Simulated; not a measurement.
# A failed many-body run on In2O3 (R-3c)

A first try at the G0W0 gap of In2O3 (R-3c), what the program said, and an input that works.

Program: an electronic-structure code. Level of theory: G0W0 on LDA, plane waves, PAW. Results are calculated unless marked as measured.

## (1) Starting point

Symmetry: R-3c, No. 167, trigonal system. Conventional cell: a = 5.487 Å, b = 5.487 Å, c = 14.510 Å, α = 90.00°, β = 90.00°, γ = 120.00°. Nearest to In lie 6 O at 2.12 to 2.26 Å. O has 4 In at 2.12 to 2.26 Å nearest. Farther neighbours and most contacts between anions are not listed.

The cell and positions come from the Crystallography Open Database and are kept as given unless a step says otherwise. This is not the form that In2O3 usually takes at ambient conditions. The default PAW set here is soft_2. Its files were made with PBE.

## (2) First try

input.yaml reads:

```yaml
crystal:
  lattice:
    - [2.7435, 1.5839604635, 4.8366666667]
    - [-2.7435, 1.5839604635, 4.8366666667]
    - [0.0, -3.167920927, 4.8366666667]
  atoms:
    - { symbol: In, position: [0.35731, 0.35731, 0.35731] }
    - { symbol: In, position: [0.14269, 0.14269, 0.14269] }
    - { symbol: In, position: [0.64269, 0.64269, 0.64269] }
    - { symbol: In, position: [0.85731, 0.85731, 0.85731] }
    - { symbol: O, position: [0.548, 0.952, 0.25] }
    - { symbol: O, position: [0.25, 0.548, 0.952] }
    - { symbol: O, position: [0.952, 0.25, 0.548] }
    - { symbol: O, position: [0.452, 0.048, 0.75] }
    - { symbol: O, position: [0.75, 0.452, 0.048] }
    - { symbol: O, position: [0.048, 0.75, 0.452] }
kpoints:
  mp_grid: { grid: [2, 2, 2] }
hamiltonian:
  xc: lda
scf:
  occupations: { method: fixed }
gw:
  n_empty_bands: 133
  ecut_chi: 60
  qp_bands: [v3, c3]
  qp_kpoints: band_edges
  screening: { model: contour_deformation }
  ENCUTGW: 50
```

The run is started by

```sh
dft run input.yaml --threads 3 --pin off --max-ram 64512MiB --backend cuda --events-out ev --progress --plain --runs-dir out --devices 1 --max-vram 24GiB  # rebuilt from the run's record
```

Numbers of over 12 decimals in the logs are rounded to 6 here.

Output:

```text
Error: YAML parse error: error: line 29 column 3: unknown field `ENCUTGW`, expected one of n_empty_bands, n_guard_bands, ecut_chi, ecutfock_ratio, q_mesh, qp_bands, qp_kpoints, plasmon_pole_fit_frequency, screening, pair_densities, static_remainder, bse
  --> <input>:29:3
   |
27 |   qp_kpoints: band_edges
28 |   screening: { model: contour_deformation }
29 |   ENCUTGW: 50
   |   ^ unknown field `ENCUTGW`, expected one of n_empty_bands, n_guard_bands, ecut_chi, ecutfock_ratio, q_mesh, qp_bands, qp_kpoints, plasmon_pole_fit_frequency, screening, pair_densities, static_remainder, bse
```

The job ended after 0.03 s (3 threads of AMD EPYC 7R13 (Zen 3), shared host; peak memory 0.028 GiB).

**What went wrong?**

The input was rejected at the start.

The program's message: “Error: YAML parse error: error: line 29 column 3: unknown field `ENCUTGW`, expected one of n_empty_bands, n_guard_bands, ecut_chi, ecutfock_ratio, q_mesh, qp_bands, qp_kpoints, plasmon_pole_fit_freque …”

The fault: a keyword of another program. The key belongs to another code's input; here the screening cutoff is gw.ecut_chi and the count of bands gw.n_empty_bands.

## (3) A better input

G0W0 replaces the xc potential by the self-energy, built once from these orbitals. Only a window of levels is corrected, while the sums run over the empty bands that the input names.

input.yaml, as its differences from that of step 2:

```diff
@@ -23,4 +23,4 @@
 gw:
-  n_empty_bands: 133
-  ecut_chi: 60
+  n_empty_bands: 321
+  ecut_chi: 108
   qp_bands: [v3, c3]
@@ -28,2 +28 @@
   screening: { model: contour_deformation }
-  ENCUTGW: 50
```

Output:

```text
GPUs: using 1 of 1 available (devices: 1).
[...]
concurrent solve slots: 2 of 3 are kept, ahead of what memory takes: no pass of the eigensolver takes more rounds on 2
device memory: the entry about to start is reckoned to put 2.0 GiB on a device that reports 66.1 GiB free (of which the cap on the GPU budget leaves the run 24.0 GiB)
GPU FFT provider: cuFFT
GPU libraries: cuBLAS 13.8.2, cuFFT 12.4.0, cuSOLVER 12.3.4
Crystal: 10 atoms, lattice volume = 126.109 Å³
Basis set: ecut = 420 eV, 2453 PW (Γ)
Bands: 54, of which v1, the nominal top of the filled ones, is band 44 counted from 1 (43 counted from 0)
Symmetry: 12 space group operations
[...]
k-points: 4 of 8
[...]
GPU buffer pool allocated for 64000 grid points (all kernels)
GPU transforms: local potential and band sums: pruned to the plane-wave sphere, on 40×40×40
[...]
0    45      9.7717   -12.1112    -3.9548   -16.7667  0.7663    10.4941    10.4723  root
     0    46     14.0001    -9.2330    -4.7630   -14.8850  0.7627    14.9315    14.8891  root
     0    47     14.6699   -13.1003    -4.8887   -19.1858  0.7470    15.9825    15.8668  root ?
     1    42      7.8299   -26.3524     4.7739   -21.3263  0.7044     7.5750     7.5777  root
     1    43      8.5437   -26.9517     4.9363   -21.7771  0.7045     8.3032     8.3054  root
     1    44      8.5437   -26.9517     4.9363   -21.7771  0.7045     8.3032     8.3054  root
[...]
2    47     14.9321   -13.7555    -4.8840   -19.8255  0.7346    16.2295    16.1181  root ?
[...]
3    43      8.4134   -27.0081     4.8667   -21.9014  0.7056     8.1710     8.1733  root
     3    44      8.4134   -27.0081     4.8667   -21.9014  0.7056     8.1710     8.1733  root
     3    45     12.9077   -13.2709    -3.9878   -18.1734  0.7482    13.8664    13.8225  root
     3    46     12.9077   -13.2709    -3.9878   -18.1734  0.7482    13.8664    13.8225  root
     3    47     15.6064   -13.3434    -5.2291   -19.8664  0.7368    17.0110    16.9003  root ?
[key lines of the parts left out:]
SCF converged after 7 iterations
Free energy (F): -25161.207241 eV
Fermi energy:    8.568993 eV
```

Elapsed: 5.6 s, on 1 × NVIDIA H100 80GB HBM3 (shared by 3 runs) with 3 threads; peak memory 1.2 GiB; 6.1 s of CPU time.

This step gave:

```
bands summed                                 : 365
RPA ε∞ on this mesh (eigenvalues)            : 9.040, 9.040, 9.707
plane waves in the screening matrix          : 327
q-points in the mesh                         : 8
G0W0 gap on the mesh                         : 2.129 eV
k of the valence top                         : 0, 0, 0
k of the conduction bottom                   : 0, 0, 0
starting gap on the mesh                     : 1.203 eV
Z at the valence top                         : 0.7101
Z at the conduction bottom                   : 0.7663
least direct G0W0 gap on the computed points : 2.129 eV
```

The gap on the mesh goes from 1.20 eV to 2.13 eV, a correction of +0.93 eV. Between the two edge states, bare exchange in place of the xc potential would open the gap by 9.58 eV, and correlation takes back 8.66 eV.

## (4) Results

* first try: refused after 0.03 s
* better run: G0W0 gap on the mesh 2.13 eV (2×2×2 mesh, 321 empty bands, screening to 108 eV)

**Reading.** The second run differs in: empty bands, screening cutoff (eV) and ENCUTGW. Bands and cutoff are finite, so the gap is not at the basis limit. The miss can reach some tenths of an eV and take either sign; the mesh is an error of its own. The 2×2×2 mesh is coarse for this cell (its supercell is 12 Å along the shortest edge). The RPA ε∞ on it, from the LDA start, is 9.04 and 9.71; such meshes misread the long-range screening, most where the gap is narrow. The many-body steps are scalar-relativistic: spin-orbit coupling is not in them.

[Paths, hosts, dates, memory and timing lines, banners, echoed tables and standing remarks are left out of the program output.]

[Logs are printed without paths, hosts, clocks, repeated set-up lines and the standing remarks that a program may print on its own settings, such as how far it seeks lower states.]

[Runs of the session that timed out or met a known fault of the program may be left out.]

[Cells called generated may have been cut or substituted from an entry of the Crystallography Open Database or the Materials Project.]

[Hosts, paths, dates, database ids (printed as entryN), source tags and the programs' standing remarks are cut or masked in the printed files.]
